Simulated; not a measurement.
# KCl (Fm-3m): N_Cl, q = −2, part 2 of 2

How does the lattice of KCl (Fm-3m) respond to N_Cl at charge −2, and which states lie at the filling edge? The model is a cell of 54 host atoms with 1 Cl taken out and 1 N put in.

Plane-wave PAW DFT, PBEsol; relaxation and single points of a defect supercell at fixed charge in a uniform background.

So far: Starting point; Relaxation, PBEsol.

## 3. Levels and charges at this geometry

Level of this step: plane-wave PAW DFT, PBEsol; single point of a charged defect supercell on the structure relaxed with PBEsol.

Defect states can disperse in a cell of this size, so the energy is taken again at a 2×2×2 shifted mesh, on the relaxed structure. This run also reports how far each state near the gap is spread.

The sampling is now a 2×2×2 shifted mesh.

File qm2.point/input.yaml:

```yaml
crystal:
  checkpoint: "../qm2.relax_smeared.run"
  host: checkpoint
total_charge: -2
basis:
  ecutwfc: 420
  xc_grid: 2
hamiltonian:
  xc: pbesol
kpoints:
  mp_grid: { grid: [2, 2, 2], shift: [0.5, 0.5, 0.5] }
scf:
  occupations: { method: fermi_dirac, width: 0.01 }
  max_iter: 100
output:
  forces: true
  eigenvalues: true
  charged_corrections:
    epsilon: 2.38
    static_epsilon: 5.25
    defect_position: [0.5, 0.5, 0.5]
  eigenstates: { localisation: true }
  populations: true
  band_densities: [{ bands: [v1, v1] }, { bands: [c1, c1] }]
  write_density: true
  write_potential: true
  volumetric_format: npy
  elf: true
checkpoint:
  read: "../qm2.relax_smeared.run"
  write: "../qm2.point.run"
  compress: false
  write_wavefunctions: false
  write_every: 100000
```

On the command line:

```
$ dft run input.yaml --threads 4 --pin off --max-ram 14131MiB --backend cpu --events-out ev --progress --plain --runs-dir out
```

Numbers of over 12 decimals in the logs are rounded to 6 here.

What it wrote:

```text
[...]
crystal.checkpoint: the structure is that of <dir>, a `relax` run, at its step 5: its result, under pbesol at a charge of -2 e; 54 atoms read, 0 with a starting moment; crystal.structure_sha256 for this input is
[...]
Crystal: 54 atoms, lattice volume = 1642.389 Å³
Basis set: ecut = 420 eV, 32143 PW (Γ), exchange–correlation on 180×180×180 points (8 copies of the dense FFT grid, shifted against one another)
Bands: 270, of which v1, the nominal top of the filled ones, is band 216 counted from 1 (215 counted from 0)
Symmetry: 1 space group operations
[...]
k-points: 4 of 8 (time reversal used)
[...]
Stability of the state it starts from, as read at its close in the unpolarized treatment: not read negative (Ritz values of 1 − χ₀K, real part plus size of imaginary part, from 1.1 to 8.1, by its mixing steps under no symmetry)
[...]
iter 1 solved again at ethr=1.01e-6 eV; its pass at ethr=3.10e-3 eV (dr2=4.37e-3 eV) is discarded
[...]
SCF iter   7: F=-68980.806756 eV  HF=-68980.806755 eV  |F-HF|=1.77e-8  |Δ(HF+E_count)|=   9.17e-8  Δρ=8.45e-7  dr2=1.15e-8  ethr=2.31e-11  ⟨swp⟩=20.8  Hψ=8048  notcnv=0
SCF 1 converged in 7 iterations: F = -68980.806756 eV  dr2 = 1.15e-8
[...]
SCF converged after 7 iterations
Free energy (F): -68980.806756 eV
[...]
Internal energy: -68980.806756 eV  (E = F + TS)
E sigma→0 (E₀):  -68980.806756 eV
Fermi energy:    5.871485 eV
[...]
--- Forces (eV/Å), atoms counted from 1 ---
  atom   1  K      0.00012861     0.00005891     0.00014246
  atom   2  Cl    -0.00069952    -0.00079092    -0.00082532
  [... 7 atoms left out ...]
  atom  10  Cl    -0.00115286    -0.00265525    -0.00174254
  [... 1 atom left out ...]
  atom  12  Cl    -0.00226790     0.00020096     0.00290791
  [... 15 atoms left out ...]
  atom  28  N     -0.00054524     0.00083668    -0.00025165
  atom  29  K     -0.00040127    -0.00084492    -0.00606791
  atom  30  Cl     0.00287854     0.00268872     0.00161342
  [... 2 atoms left out ...]
  atom  33  K     -0.00080459    -0.00594204    -0.00131304
  [... 1 atom left out ...]
  atom  35  K      0.00558404     0.00069064     0.00075309
  [... 9 atoms left out ...]
  atom  45  K     -0.00578544    -0.00097359    -0.00155374
  [... 1 atom left out ...]
  atom  47  K      0.00084819     0.00560695     0.00092086
  [... 3 atoms left out ...]
  atom  51  K      0.00194114     0.00132629     0.00556363
  [... 3 atoms left out ...]
  max |Σ_I F_I| component: 3.21e-6 eV/Å
--- Charged-cell corrections in eV (Makov–Payne, q = -2.000 e, ε = 2.380 of the electrons, 5.250 with the ions) ---
[...]
E_corr1          = +2.962232  (monopole, q²α_M/2εL)
  F Makov-Payne    = n/a  (the rows are of the electrons' constant alone; dft place-levels tells what screens the charge)
[...]
--- Band table (eV) ---
[...]
[... further k-points left out ...]
--- Löwdin populations: 54 sites ---
  site symbol       q [e]
     0      K      8.2595
     1     Cl      7.7065
  [... 7 atoms left out ...]
     9     Cl      7.7061
  [... 1 atom left out ...]
    11     Cl      7.7062
  [... 15 atoms left out ...]
    27      N      6.5465
    28      K      8.3083
    29     Cl      7.7061
  [... 2 atoms left out ...]
    32      K      8.3083
  [... 1 atom left out ...]
    34      K      8.3083
  [... 9 atoms left out ...]
    44      K      8.3083
  [... 1 atom left out ...]
    46      K      8.3083
  [... 3 atoms left out ...]
    50      K      8.3083
  [... 3 atoms left out ...]
  spilling = 0.004612 (of n_electrons = 432.000000)
--- Band densities, each state counted as filled ---
  window                                       electrons  max residual (eV)  cut levels
  bands: [v1, v1]                               2.000000             1.7e-9           1
  bands: [c1, c1]                               2.000000             2.6e-4           0
```

It took 2.8 min on 4 threads of Arm Neoverse V1, shared host; peak memory 7.2 GiB.

The column dr2 measures how far the density is from self-consistency, as an energy; F and HF (Harris–Foulkes) agree once it is small.

Under PBEsol at a 2×2×2 shifted mesh the largest force component on this structure is 0.01 eV/Å.

From eigenstates.tsv, first k-point; energies on the run's zero. The participation number counts the atoms that a state is spread over, of 54; bands count from 0.

```
spin  band  energy (eV)  occupation  participation  largest share on  share
both   210        0.701        2.00           22.2               Cl6   0.06
both   211        0.768        2.00           21.9              Cl18   0.07
both   212        0.768        2.00           21.9               Cl6   0.08
both   213        5.621        2.00            2.0               N28   0.70
both   214        5.645        2.00            1.8               N28   0.73
both   215        5.645        2.00            1.8               N28   0.73
both   216        6.082        0.00           52.5               N28   0.04
both   217        7.181        0.00           52.9              Cl54   0.02
both   218        7.424        0.00           49.2               K27   0.03
both   219        7.496        0.00           48.9               K15   0.03
both   220        7.496        0.00           48.9               K31   0.03
```

Under PBEsol at the first k-point of a 2×2×2 shifted mesh, the highest filled state is spread over 2 of 54 atoms, and the lowest empty one, 0.44 eV above it, is spread over 52 of 54 atoms.

Löwdin populations of the atoms near the centre, and their excess over far atoms of the same element, which can also hold differences between inequivalent host sites (the log counts sites from 0):

```
atom  distance from the centre (Å)  electrons  excess
 N28                          0.01      6.546       -
 K29                          2.67      8.308   0.059
 K35                          2.67      8.308   0.059
 K33                          2.67      8.308   0.059
 K47                          2.67      8.308   0.059
 K45                          2.68      8.308   0.059
 K51                          2.68      8.308   0.059
Cl10                          4.51      7.706  -0.001
```

Smooth density of the highest filled band in the ac plane at fractional y = 0.500, through the centre, with atoms of Cl and N within 0.45 Å of it.

Values in Å⁻³, 13 rows by 16 columns, each cell a mean:
```
0.00 0.00 0.00 0.00 0.00 0.00 0.00 0.00 0.00 0.00 0.00 0.00 0.00 0.00 0.00 0.00
0.00 0.00 0.00 0.00 0.00 0.00 0.00 0.00 0.00 0.00 0.00 0.00 0.00 0.00 0.00 0.00
0.00 0.00 0.00 0.00 0.00 0.00 0.00 0.00 0.00 0.00 0.00 0.00 0.00 0.00 0.00 0.00
0.00 0.00 0.00 0.00 0.00 0.00 0.00 0.00 0.00 0.00 0.00 0.00 0.00 0.00 0.00 0.00
0.00 0.00 0.00 0.00 0.00 0.01 0.02 0.02 0.00 0.00 0.00 0.00 0.00 0.00 0.00 0.00
0.00 0.00 0.00 0.00 0.00 0.01 0.07 0.21 0.04 0.00 0.00 0.00 0.00 0.00 0.00 0.00
0.00 0.00 0.00 0.00 0.00 0.00 0.02 0.26 0.42 0.07 0.01 0.00 0.00 0.00 0.00 0.00
0.00 0.00 0.00 0.00 0.00 0.00 0.00 0.01 0.11 0.09 0.02 0.00 0.00 0.00 0.00 0.00
0.00 0.00 0.00 0.00 0.00 0.00 0.00 0.00 0.01 0.02 0.01 0.00 0.00 0.00 0.00 0.00
0.00 0.00 0.00 0.00 0.00 0.00 0.00 0.00 0.00 0.00 0.00 0.00 0.00 0.00 0.00 0.00
0.00 0.00 0.00 0.00 0.00 0.00 0.00 0.00 0.00 0.00 0.00 0.00 0.00 0.00 0.00 0.00
0.00 0.00 0.00 0.00 0.00 0.00 0.00 0.00 0.00 0.00 0.00 0.00 0.00 0.00 0.00 0.00
0.00 0.00 0.00 0.00 0.00 0.00 0.00 0.00 0.00 0.00 0.00 0.00 0.00 0.00 0.00 0.00
```
Columns run along a (13.2 Å), rows up along c (13.2 Å). Atoms in or near the plane, at fractional coordinates: Cl at (0.17, 0.17), Cl at (0.16, 0.50), Cl at (0.16, 0.84), Cl at (0.50, 0.16), N at (0.50, 0.50), Cl at (0.50, 0.84), Cl at (0.84, 0.16), Cl at (0.84, 0.50), Cl at (0.83, 0.83).

Smooth density of the lowest empty band in the ac plane at fractional y = 0.500, through the centre, with atoms of Cl and N within 0.45 Å of it.

Ten steps, logarithmic in the rise over the least value, from '0' (0.02 × 1e-2 Å⁻³) to '9' (3.48 × 1e-2 Å⁻³), each cell a mean:
```
2211223333333322112233333332223333333
2100111233333210011122333321001123333
3103554112333210355311233320355311333
3212544420233320354440123320355552123
3321144540123321034552023332035564013
3333201210022332100221023333211332012
3333322111122222221101123333332111123
3333333322222222222222233333333333333
3322223332222222222222233322222333333
2210001222222223443322222221000122333
2102443112222234687642222210144410223
2202554420122224799974322210145453012
2210355540022223479986422221024455102
2332113320022222245665422222210233002
3333321111222322222333322222322111112
3333333333333332222222222222233333333
3322223333333322222222222222222333333
3210011233333220000122222210000123333
3201454212333210343102233210134201333
3311554530233310454430233320145442123
3321245551123321145552023332024454112
3333113431023332113442023333211344102
2333322111223333221000123333332100012
2233333333333333322222233333333322222
```
Columns run along a (13.2 Å), rows up along c (13.2 Å). Atoms in or near the plane, at fractional coordinates: Cl at (0.17, 0.17), Cl at (0.16, 0.50), Cl at (0.16, 0.84), Cl at (0.50, 0.16), N at (0.50, 0.50), Cl at (0.50, 0.84), Cl at (0.84, 0.16), Cl at (0.84, 0.50), Cl at (0.83, 0.83).

Valence density in the ac plane at fractional y = 0.500, through the centre, with atoms of Cl and N within 0.45 Å of it. It is the smooth field of the valence electrons, not physical close to the nuclei.

Ten even steps from '0' (0.0 e/Å³) to '9' (3.2 e/Å³), each cell a mean:
```
0000000000000000000000000000000000000
0001110000000000111000000000010000000
0012443200000001344310000001244310000
0002422420000001342341000000243342000
0000244531000000134452000000134353100
0000012221000000001221000000001232100
0000000000000000000000000000000000000
0000000000000000000000000000000000000
0000000000000000000000000000000000000
0000100000000000000000000000011000000
0002443100000000233100000000234310000
0002532420000000279730000000243242000
0000243431000000137851000000024344100
0000012321000000001221000000001232100
0000000000000000000000000000000000000
0000000000000000000000000000000000000
0000000000000000000000000000000000000
0000110000000000000000000000000000000
0001343200000001233200000000133210000
0001432430000001343431000000244342000
0000243441000000143352000000024244100
0000012321000000012332000000001333100
0000000000000000000000000000000000000
0000000000000000000000000000000000000
```
Columns run along a (13.2 Å), rows up along c (13.2 Å). Atoms in or near the plane, at fractional coordinates: Cl at (0.17, 0.17), Cl at (0.16, 0.50), Cl at (0.16, 0.84), Cl at (0.50, 0.16), N at (0.50, 0.50), Cl at (0.50, 0.84), Cl at (0.84, 0.16), Cl at (0.84, 0.50), Cl at (0.83, 0.83).

From the caveats of place-levels on the PBEsol run of this state at a 2×2×2 shifted mesh, each cut to its opening words:

- charge −2: it parts from the run that its charge is read beside by 2 carriers, of which the mean alone is read, by its potential at epsilon 2.38, taken for that of held [...]
- charge −2: a band-filling correction moves a carrier to the host's band edge, which changes its energy by -0.437 eV
- charge −2: its alignment with the host at atomic sites is doubtful: the cell is too small to show whether the defect's potential has decayed: take a larger one

## 4. Results

| Property | Result |
| --- | --- |
| charge | −2 |
| total moment | none, the run has no spin polarisation |
| energy gained in the first finished relaxation of this state as set up | 1.72 eV, from the randomly displaced start |
| largest displacement from the ideal sites | 0.45 Å |
| neighbours of N28 | K 2.67, K 2.67, K 2.67, K 2.67, K 2.67, K 2.67 Å |
| move of N28 off its site | 0.00 Å |
| highest filled state at the first k-point | spread over 2 of 54 atoms |
| lowest empty state at the first k-point | 0.44 eV above it, spread over 52 of 54 atoms |

In words: At charge −2 the cell relaxes by 1.72 eV from its start (a figure that depends in part on that start) in its first finished relaxation; after the last one (PBEsol) atoms stand up to 0.45 Å from the ideal sites; at the first k-point the highest filled state is spread over 2 of 54 atoms and the lowest empty one lies 0.44 eV above it. place-levels (PBEsol) holds charge −2 at 0 μB (lowest) and 2 μB (0.74 eV over the lowest), and puts (−1/−2) at 5.10 eV (with band filling) above the valence top, with a gap of 5.10 eV. The energy fell by 1.721 eV from the randomly displaced start; against the sites as typed, K29 ends farthest off, by 0.45 Å, once the mean shift is taken out. Against a neutral run at the same places, place-levels reads the difference in charge as narrow (1.37 Å where it is widest against the cell, wide from 1.87 Å); the carrier so read can be that of either run. Under PBEsol at a 2×2×2 shifted mesh, the place-levels run that reads this state adds a band-filling term of -0.44 eV, which it does where it finds carriers beyond a band edge of the host. Fixed occupations did not converge here, and a width of 0.01 eV did. What this leaves open: PBEsol makes the gap too small and tends to spread out bound carriers.

[Logs are printed without paths, hosts, clocks, repeated set-up lines and the standing remarks that a program may print on its own settings, such as how far it seeks lower states.]

[Hosts, paths, dates, database ids (printed as entryN), source tags and the programs' standing remarks are cut or masked in the printed files.]

[A defect's name tells the site on which it was built; relaxed atoms can leave that site.]

[For some hosts the program warned that the k-mesh of the response run may be too coarse for force constants and the static dielectric constant; such warnings are not shown here.]
